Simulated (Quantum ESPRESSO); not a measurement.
# Li2O (Fm-3m): phonons by level of theory, part 4 of 5

How much do the vibrations of Li2O (Fm-3m) move from one level of theory to another?

Quantum ESPRESSO 7.5; DFT LDA, scalar-relativistic, plane waves, PseudoDojo norm-conserving pseudopotentials.

So far, mean static dielectric tensor (ions relaxed, fixed cell): step 6 (modes with the sum rule) 6.89; step 11 (PBE PseudoDojo norm-conserving, cell volume +9.0 %) 7.76.

## Step 13: A frozen mode, PBE, PseudoDojo NC

Level of this step: DFT PBE, scalar-relativistic, plane waves, PseudoDojo norm-conserving pseudopotentials (Quantum ESPRESSO).

The atoms are moved along one mode, by 0.015 Å at most in any Cartesian component, and the restoring forces give its frequency without the response code: a check of the response kernel of this functional.

frozen.in

```
 &control
    calculation='scf',
    prefix='x',
    outdir='./tmp',
    pseudo_dir='./pseudo',
    tprnfor=.true.,
 /
 &system
    ibrav=2,
    celldm(1)=8.73505319,
    nat=3,
    ntyp=2,
    ecutwfc=84.0,
    occupations='fixed',
    nbnd=8,
 /
 &electrons
    conv_thr=1.0d-11,
    mixing_beta=0.7,
    electron_maxstep=100,
 /
ATOMIC_SPECIES
 Li      6.9400  Li.upf
 O      15.9990  O.upf
ATOMIC_POSITIONS crystal
 Li     0.753245074   0.746754926   0.746754926
 Li     0.253245074   0.246754926   0.246754926
 O     -0.002815536   0.002815536   0.002815536
K_POINTS automatic
 8 8 8 0 0 0
```

Started as:

```sh
> OMP_NUM_THREADS=1 mpirun -n 4 pw.x -nk 4 -in frozen.in > frozen.out
```

Log:

```text
[banners, grids, parts of the stress and lines that vanish by symmetry left out]
[banner, memory and clock lines left out]
Program PWSCF v.7.5

[...]
kinetic-energy cutoff     =      84.0000  Ry
     charge density cutoff     =     336.0000  Ry
     scf convergence threshold =      1.0E-11
[...]
Exchange-correlation= PBE
                           (   1   4   3   4   0   0   0)
[...]
8 Sym. Ops. (no inversion) found
[...]
number of k points=    59
[...]
End of self-consistent calculation
[...]
highest occupied, lowest unoccupied level (ev):     2.7888    7.7891
!    total energy              =     -62.13891342 Ry
[...]
convergence has been achieved in  12 iterations
[...]
atom    1 type  1   force =     0.00000000    0.00269917    0.00000000
     atom    2 type  1   force =     0.00000000    0.00269917    0.00000000
     atom    3 type  2   force =     0.00000000   -0.00539834    0.00000000
     Total force =     0.006612     Total SCF correction =     0.000000

     XML data file, charge density, pseudopotentials, collected wavefunctions
```

It took 5.2 s on 4 MPI ranks of Arm Neoverse V2, shared host.

This step gave:

- gap on the k-mesh: 5.000 eV
- frequency from the forces: 425.8 cm⁻¹
- frequency from linear response: 425.8 cm⁻¹

The forces give 425.8 cm⁻¹ against 425.8 cm⁻¹ from linear response after the sum rule.

## Step 14: Relaxation, PBE+D3(BJ), GBRV ultrasoft

The potential files change with the level, under the same file names as before.

This step: DFT PBE+D3(BJ), scalar-relativistic, plane waves, GBRV ultrasoft pseudopotentials (Quantum ESPRESSO 7.5).

relax.in

```
 &control
    calculation='vc-relax',
    prefix='x',
    outdir='./tmp',
    pseudo_dir='./pseudo',
    tprnfor=.true.,
    tstress=.true.,
    forc_conv_thr=2.0d-05,
    etot_conv_thr=1.0d-07,
    nstep=40,
 /
 &system
    ibrav=2,
    celldm(1)=8.48694095,
    nat=3,
    ntyp=2,
    ecutwfc=54,
    ecutrho=324.0,
    occupations='fixed',
    nbnd=8,
    vdw_corr='grimme-d3',
    dftd3_version=4,
    dftd3_threebody=.false.,
 /
 &electrons
    conv_thr=1.0d-11,
    mixing_beta=0.7,
    electron_maxstep=100,
 /
 &ions
 /
 &cell
    press_conv_thr=0.2,
 /
ATOMIC_SPECIES
 Li      6.9400  Li.upf
 O      15.9990  O.upf
ATOMIC_POSITIONS crystal
 Li     0.750000000   0.750000000   0.750000000
 Li     0.250000000   0.250000000   0.250000000
 O      0.000000000   0.000000000   0.000000000
K_POINTS automatic
 8 8 8 0 0 0
```

Started as:

```sh
> OMP_NUM_THREADS=1 mpirun -n 4 pw.x -nk 4 -in relax.in > relax.out
```

Log:

```text
[banners, grids, parts of the stress and lines that vanish by symmetry left out]
[banner, memory and clock lines left out]
Program PWSCF v.7.5

[...]
kinetic-energy cutoff     =      54.0000  Ry
     charge density cutoff     =     324.0000  Ry
     scf convergence threshold =      1.0E-11
[...]
energy convergence thresh.=      1.0E-07
     force convergence thresh. =      2.0E-05
     press convergence thresh. =      2.0E-01
     Exchange-correlation= SLA  PW   PBE  PBE
                           (   1   4   3   4   0   0   0)
[...]
48 Sym. Ops., with inversion, found
[...]
number of k points=    29
[...]
End of self-consistent calculation
[...]
highest occupied, lowest unoccupied level (ev):     3.3814    8.5473
!    total energy              =     -61.56572753 Ry
[...]
convergence has been achieved in  12 iterations
[...]
charge density cutoff     =     324.0000  Ry
     scf convergence threshold =      1.0E-13
[...]
press convergence thresh. =      2.0E-01
     Exchange-correlation= SLA  PW   PBE  PBE
                           (   1   4   3   4   0   0   0)
[...]
48 Sym. Ops., with inversion, found
[...]
number of k points=    29
[...]
End of self-consistent calculation
[...]
highest occupied, lowest unoccupied level (ev):     3.2296    8.3559
!    total energy              =     -61.56597091 Ry
[...]
convergence has been achieved in  14 iterations
[...]
atom    1 type  1   force =    -0.00000000    0.00000000    0.00000000
     atom    2 type  1   force =    -0.00000000    0.00000000   -0.00000000
     atom    3 type  2   force =    -0.00000000   -0.00000000   -0.00000000
     Total force =     0.000000     Total SCF correction =     0.000000
[...]
total   stress  (Ry/bohr**3)                   (kbar)     P=        0.09
[...]
XML data file, charge density, pseudopotentials, collected wavefunctions
```

The job ended after 7.8 s (4 MPI ranks; 31 s of CPU time).

The steps of the relaxation:

```
step  energy less that of the first step (eV)  largest force (eV/Å)  pressure (GPa)  volume (Å³)
   1                                   0.0000                0.0000            1.96        22.65
   2                                  -0.0021                0.0000            1.00        22.87
   3                                  -0.0029                0.0000            0.03        23.11
   4                                  -0.0029                0.0000            0.00        23.12
   5                                  -0.0033                0.0000            0.01        23.12
```

```
conventional cell, symmetrised  before  after  change
                         a (Å)   4.491  4.522  +0.7 %
                         b (Å)   4.491  4.522  +0.7 %
                         c (Å)   4.491  4.522  +0.7 %
              volume (Å³/atom)    7.55   7.71  +2.1 %
```

Final coordinates:

```
Li O
1.0
    -2.26112    0.00000    2.26112
     0.00000    2.26112    2.26112
    -2.26112    2.26112    0.00000
Li O
2 1
Cartesian
  -3.3917 3.3917 3.3917
  -1.1306 1.1306 1.1306
  0.0000 0.0000 0.0000
```

Numbers from this step:

```yaml
volume_per_atom: 7.707 Å³
pressure: 0.009 GPa
gap_on_the_k_mesh: 5.126 eV
```

The volume changes by +2.1 % from the cell with which this run began.

## Step 15: Ground state, PBE+D3(BJ), GBRV ultrasoft

scf.in

```
 &control
    calculation='scf',
    prefix='x',
    outdir='./tmp',
    pseudo_dir='./pseudo',
    tprnfor=.true.,
    tstress=.true.,
 /
 &system
    ibrav=2,
    celldm(1)=8.54580344,
    nat=3,
    ntyp=2,
    ecutwfc=45.0,
    ecutrho=270.0,
    occupations='fixed',
    nbnd=8,
    vdw_corr='grimme-d3',
    dftd3_version=4,
    dftd3_threebody=.false.,
 /
 &electrons
    conv_thr=1.0d-12,
    mixing_beta=0.7,
    electron_maxstep=100,
 /
ATOMIC_SPECIES
 Li      6.9400  Li.upf
 O      15.9990  O.upf
ATOMIC_POSITIONS crystal
 Li     0.750000000   0.750000000   0.750000000
 Li     0.250000000   0.250000000   0.250000000
 O      0.000000000   0.000000000   0.000000000
K_POINTS automatic
 8 8 8 0 0 0
```

Started as:

```sh
> OMP_NUM_THREADS=1 mpirun -n 4 pw.x -nk 4 -in scf.in > scf.out
```

Log:

```text
[banners, grids, parts of the stress and lines that vanish by symmetry left out]
[banner, memory and clock lines left out]
Program PWSCF v.7.5

[...]
kinetic-energy cutoff     =      45.0000  Ry
     charge density cutoff     =     270.0000  Ry
     scf convergence threshold =      1.0E-12
[...]
Exchange-correlation= SLA  PW   PBE  PBE
                           (   1   4   3   4   0   0   0)
[...]
48 Sym. Ops., with inversion, found
[...]
number of k points=    29
[...]
End of self-consistent calculation
[...]
highest occupied, lowest unoccupied level (ev):     3.2297    8.3561
!    total energy              =     -61.56553143 Ry
[...]
convergence has been achieved in  17 iterations
[...]
atom    1 type  1   force =     0.00000000    0.00000000    0.00000000
     atom    2 type  1   force =     0.00000000    0.00000000    0.00000000
     atom    3 type  2   force =    -0.00000000   -0.00000000    0.00000000
     Total force =     0.000000     Total SCF correction =     0.000000
[...]
total   stress  (Ry/bohr**3)                   (kbar)     P=        0.97
[...]
XML data file, charge density, pseudopotentials, collected wavefunctions
```

Elapsed: 2.1 s, on 4 MPI ranks; 8.2 s of CPU time.

Read from the output:

- pressure: 0.09700 GPa

## Step 16: Hessian of the dispersion term, PBE+D3(BJ), GBRV ultrasoft

The dispersion term is no part of the electronic response, so its second derivatives are made apart and read by ph.x.

d3hess.in

```
 &input
    prefix='x',
    outdir='./tmp',
    step=0.001,
 /
```

Started as:

```sh
> d3hess.x -in d3hess.in > d3hess.out
```

Log:

```text
[banner, memory and clock lines left out]
Program d3hess v.7.5

     ./tmp/x.save/

     IMPORTANT: XC functional enforced from input :
     Exchange-correlation= PBE
                           (   1   4   3   4   0   0   0)
     Any further DFT definition will be discarded
     Please, verify this is what you really want

     G-vector sticks info

     Check: negative core charge=   -0.000003

     Differentiation step:           0.001000000000
     DFT-D3 version:    4
     DFT-D3 threebody: F
     Using a general (and memory consuming) algorithm for any q

 |G(force)| =   1.7954542113977786E-002  supercell gradient
 |G(force)| =   3.5715699582446020E-008  supercell gradient for atoms in the unit cell
 |G(force)| =   3.5715699582446020E-008  unit cell gradient

     Number of images for CN:    9   9   9

     Number of images for VdW:   20  20  20

     DFT-D3 dispersion forces in the unit cell:
     atom    1 type  1   force =    -0.00000001    0.00000001    0.00000001
     atom    2 type  1   force =     0.00000001   -0.00000001   -0.00000001
     atom    3 type  2   force =    -0.00000000    0.00000000    0.00000000

     Number of cells replicated along each semiaxis:   20  20  20

     Number of cells used for Hessian allocations:   20  20  20
     Number of cells in the supercell (Hessian):     68921
     Number of atoms in the supercell (Hessian):    206763
     Hessian allocation dimensions:   5582601

     Three body terms in DFT-D3 disabled for Hessian calculation
     Displacement step:    1   1  -1

 |G(force)| =   1.9551786557873829E-002  supercell gradient
 |G(force)| =   1.1791077480434786E-007  supercell gradient for atoms in the unit cell
 |G(force)| =   1.1791077480434786E-007  unit cell gradient
     Displacement step:    1   1   1

 |G(force)| =   1.9551870669664916E-002  supercell gradient
 |G(force)| =   1.2353124675943215E-007  supercell gradient for atoms in the unit cell
 |G(force)| =   1.2353124675943215E-007  unit cell gradient
 |H(unit cell)| =   2.0457878033007523E-007
     Displacement step:    1   2  -1

 |G(force)| =   1.9551870669664906E-002  supercell gradient
 |G(force)| =   1.2353124676167038E-007  supercell gradient for atoms in the unit cell
 |G(force)| =   1.2353124676167038E-007  unit cell gradient
     Displacement step:    1   2   1

 |G(force)| =   1.9551786557873905E-002  supercell gradient
 |G(force)| =   1.1791077480161953E-007  supercell gradient for atoms in the unit cell
 |G(force)| =   1.1791077480161953E-007  unit cell gradient
 |H(unit cell)| =   2.0457878033787318E-007
     Displacement step:    1   3  -1

 |G(force)| =   1.9551870669664819E-002  supercell gradient
 |G(force)| =   1.2353124676088082E-007  supercell gradient for atoms in the unit cell
 |G(force)| =   1.2353124676088082E-007  unit cell gradient
     Displacement step:    1   3   1

 |G(force)| =   1.9551786557873735E-002  supercell gradient
 |G(force)| =   1.1791077480915349E-007  supercell gradient for atoms in the unit cell
 |G(force)| =   1.1791077480915349E-007  unit cell gradient
 |H(unit cell)| =   2.0457878033786515E-007
     Displacement step:    2   1  -1

 |G(force)| =   1.7954327505093334E-002  supercell gradient
 |G(force)| =   1.2609171285265338E-007  supercell gradient for atoms in the unit cell
 |G(force)| =   1.2609171285265338E-007  unit cell gradient
     Displacement step:    2   1   1

 |G(force)| =   1.7954986694027748E-002  supercell gradient
 |G(force)| =   1.1535024677177737E-007  supercell gradient for atoms in the unit cell
 |G(force)| =   1.1535024677177737E-007  unit cell gradient
 |H(unit cell)| =   2.0457876565336642E-007
     Displacement step:    2   2  -1

 |G(force)| =   1.7954986694028226E-002  supercell gradient
 |G(force)| =   1.1535024676294427E-007  supercell gradient for atoms in the unit cell
 |G(force)| =   1.1535024676294427E-007  unit cell gradient
     Displacement step:    2   2   1

 |G(force)| =   1.7954327505093574E-002  supercell gradient
 |G(force)| =   1.2609171286112313E-007  supercell gradient for atoms in the unit cell
 |G(force)| =   1.2609171286112313E-007  unit cell gradient
 |H(unit cell)| =   2.0457876566591958E-007
     Displacement step:    2   3  -1

 |G(force)| =   1.7954986694028265E-002  supercell gradient
 |G(force)| =   1.1535024678120365E-007  supercell gradient for atoms in the unit cell
 |G(force)| =   1.1535024678120365E-007  unit cell gradient
     Displacement step:    2   3   1

 |G(force)| =   1.7954327505093452E-002  supercell gradient
 |G(force)| =   1.2609171286267111E-007  supercell gradient for atoms in the unit cell
 |G(force)| =   1.2609171286267111E-007  unit cell gradient
 |H(unit cell)| =   2.0457876566926589E-007
     Displacement step:    3   1  -1

 |G(force)| =   1.6637697509182540E-002  supercell gradient
 |G(force)| =   5.1565626429804456E-008  supercell gradient for atoms in the unit cell
 |G(force)| =   5.1565626429804456E-008  unit cell gradient
     Displacement step:    3   1   1

 |G(force)| =   1.6637943979467645E-002  supercell gradient
 |G(force)| =   5.0285515036753096E-008  supercell gradient for atoms in the unit cell
 |G(force)| =   5.0285515036753096E-008  unit cell gradient
 |H(unit cell)| =   6.8514243298462457E-008
     Displacement step:    3   2  -1

 |G(force)| =   1.6637943979467822E-002  supercell gradient
 |G(force)| =   5.0285515038358944E-008  supercell gradient for atoms in the unit cell
 |G(force)| =   5.0285515038358944E-008  unit cell gradient
     Displacement step:    3   2   1

 |G(force)| =   1.6637697509182387E-002  supercell gradient
 |G(force)| =   5.1565626428774841E-008  supercell gradient for atoms in the unit cell
 |G(force)| =   5.1565626428774841E-008  unit cell gradient
 |H(unit cell)| =   6.8514243301502882E-008
     Displacement step:    3   3  -1

 |G(force)| =   1.6637943979467749E-002  supercell gradient
 |G(force)| =   5.0285515036628357E-008  supercell gradient for atoms in the unit cell
 |G(force)| =   5.0285515036628357E-008  unit cell gradient
     Displacement step:    3   3   1

 |G(force)| =   1.6637697509182623E-002  supercell gradient
 |G(force)| =   5.1565626431844687E-008  supercell gradient for atoms in the unit cell
 |G(force)| =   5.1565626431844687E-008  unit cell gradient
 |H(unit cell)| =   6.8514243297874444E-008

     Writing Hessian on file: ./tmp/x.hess

Note: The following floating-point exceptions are signalling: IEEE_UNDERFLOW_FLAG
```

The job ended after 3 s (1 thread).

## Step 17: Linear response at Γ, PBE+D3(BJ), GBRV ultrasoft

It starts from a fresh copy of the ground state of step 15.

ph.in

```
phonons
 &inputph
    prefix='x',
    outdir='./tmp',
    fildyn='g.dyn',
    tr2_ph=1.0d-18,
    epsil=.true.,
 /
0.000000000000 0.000000000000 0.000000000000
```

Started as:

```sh
> OMP_NUM_THREADS=1 mpirun -n 4 ph.x -nk 4 -in ph.in > ph.out
```

Log:

```text
[banners, grids, parts of the stress and lines that vanish by symmetry left out]
[banner, memory and clock lines left out]
Program PHONON v.7.5

[...]
Exchange-correlation= PBE
                           (   1   4   3   4   0   0   0)
[...]
kinetic-energy cut-off    =      45.0000  Ry
     charge density cut-off    =     270.0000  Ry
     convergence threshold     =      1.0E-18
[...]
Exchange-correlation= PBE
                           (   1   4   3   4   0   0   0)
[...]
q = (   0.0000000   0.0000000   0.0000000 )
     49 Sym.Ops. (with q -> -q+G )
     G cutoff =  499.4705  (  11647 G-vectors)     FFT grid: ( 32, 32, 32)
     G cutoff =  332.9803  (   6375 G-vectors)  smooth grid: ( 25, 25, 25)
     number of k points=    29
[...]
Mode symmetry, O_h (m-3m)  point group:
[...]
Dielectric constant
[...]
End of electric fields calculation
          Dielectric constant in cartesian axis
[...]
Effective charges Sum: Mean:       -0.01296
[...]
Effective charges (d Force / dE) in cartesian axis with asr applied:
           atom    1  Li    Mean Z*:        0.89372
[...]
atom    2  Li    Mean Z*:        0.89372
[...]
atom    3  O     Mean Z*:       -1.78744
[...]
q = (    0.000000000   0.000000000   0.000000000 )
[...]
freq (    1) =      -0.500267 [THz] =     -16.687115 [cm-1]
     freq (    2) =      -0.500267 [THz] =     -16.687115 [cm-1]
     freq (    3) =      -0.500267 [THz] =     -16.687115 [cm-1]
     freq (    4) =      14.426101 [THz] =     481.202935 [cm-1]
     freq (    5) =      14.426101 [THz] =     481.202935 [cm-1]
     freq (    6) =      14.426101 [THz] =     481.202935 [cm-1]
     freq (    7) =      16.791571 [THz] =     560.106516 [cm-1]
     freq (    8) =      16.791571 [THz] =     560.106516 [cm-1]
     freq (    9) =      16.791571 [THz] =     560.106516 [cm-1]
[...]
Mode symmetry, O_h (m-3m)  point group:
     freq (   1-   3) =        -16.7  [cm-1]   --> T_1u G_15  G_4- I
     freq (   4-   6) =        481.2  [cm-1]   --> T_1u G_15  G_4- I
     freq (   7-   9) =        560.1  [cm-1]   --> T_2g G_25' G_5+ R
```

The job ended after 21 s (4 MPI ranks).

Numbers from this step:

```
miss of the charge sum rule                                       : 0.01296 e
largest acoustic frequency at the zone centre before the sum rule : -16.69 cm⁻¹
highest optical zone-centre mode (no LO-TO term)                  : 560.1 cm⁻¹
lowest optical zone-centre mode                                   : 481.2 cm⁻¹
mean high-frequency dielectric constant                           : 2.893
largest Born charge in size (third of the trace)                  : 1.792 e
```

Born charge (rows field, columns displacement), before the sum rule (e), principal values of the symmetric part by kind of site:

```
atom  atoms with these values    low  middle   high   mean
 Li1                        2   0.89    0.89   0.89   0.89
  O3                        1  -1.79   -1.79  -1.79  -1.79
```

In full for O3:

```
-1.79  0.00  0.00
 0.00 -1.79  0.00
 0.00  0.00 -1.79
```

The acoustic modes at Γ come out as far as 16.7 cm⁻¹ from zero, where they should vanish, a sizeable error of basis and grid; the Born charges miss their sum rule by 0.013 e, which is good.

## Step 18: Modes with the sum rule, PBE+D3(BJ), GBRV ultrasoft

dynmat.in

```
 &input
    fildyn='g.dyn',
    asr='simple',
    fileig='dynmat.eig',
    lperm=.true.,
 /
```

Started as:

```sh
> dynmat.x -in dynmat.in > dynmat.out
```

Log:

```text
[banners, grids, parts of the stress and lines that vanish by symmetry left out]
[banner, memory and clock lines left out]
Program DYNMAT v.7.5

     Reading Dynamical Matrix from file g.dyn
     ...Force constants read
     ...epsilon and Z* read
     A direction for q was not specified:TO-LO splitting will be absent

     Polarizability (A^3 units)
     multiply by 0.613058 for Clausius-Mossotti correction
         3.483831   -0.000000   -0.000000
        -0.000000    3.483831    0.000000
[...]
IR activities are in (D/A)^2/amu units

# mode   [cm-1]    [THz]      IR
    1     -0.00   -0.0000    0.0000
    2      0.00    0.0000    0.0000
[...]
8    560.74   16.8105    0.0000
    9    560.74   16.8105    0.0000

Electronic dielectric permittivity tensor (relative, adimensional)
[...]
... with zone-center polar mode contributions
[...]
-0.000000    6.838844    0.000000
        -0.000000    0.000000    6.838844

[end of the log left out, with the tail of the file of modes that dynmat.x writes under the same name]
```

It took 0.45 s on 1 thread.

Read from the output:

- highest optical zone-centre mode (no LO-TO term): 560.7 cm⁻¹
- lowest optical zone-centre mode: 481.6 cm⁻¹
- mean static dielectric constant: 6.839

Unit eigenvectors of the mass-weighted matrix after the sum rule; no LO-TO term. Modes at Γ, with each element's share of the kinetic energy:

```
mode  frequency (cm⁻¹)  symmetry  Li %  O %
   1               0.0  acoustic    46   54
   2               0.0  acoustic    46   54
   3               0.0  acoustic    46   54
   4             481.6       T1u    54   46
   5             481.6       T1u    54   46
   6             481.6       T1u    54   46
   7             560.7       T2g   100    0
   8             560.7       T2g   100    0
   9             560.7       T2g   100    0
```

With PBE+D3(BJ) and GBRV ultrasoft the highest optical mode lies at 561 cm⁻¹, -0.4 % from the first level, in a cell 2.1 % larger.

[end of part 4 of 5]

[Host names and launcher messages were left out of these logs when they were recorded.]

[Logs are printed without paths, hosts, clocks, repeated set-up lines and the standing remarks that a program may print on its own settings, such as how far it seeks lower states.]

[Hosts, paths, dates, database ids (printed as entryN), source tags and the programs' standing remarks are cut or masked in the printed files.]
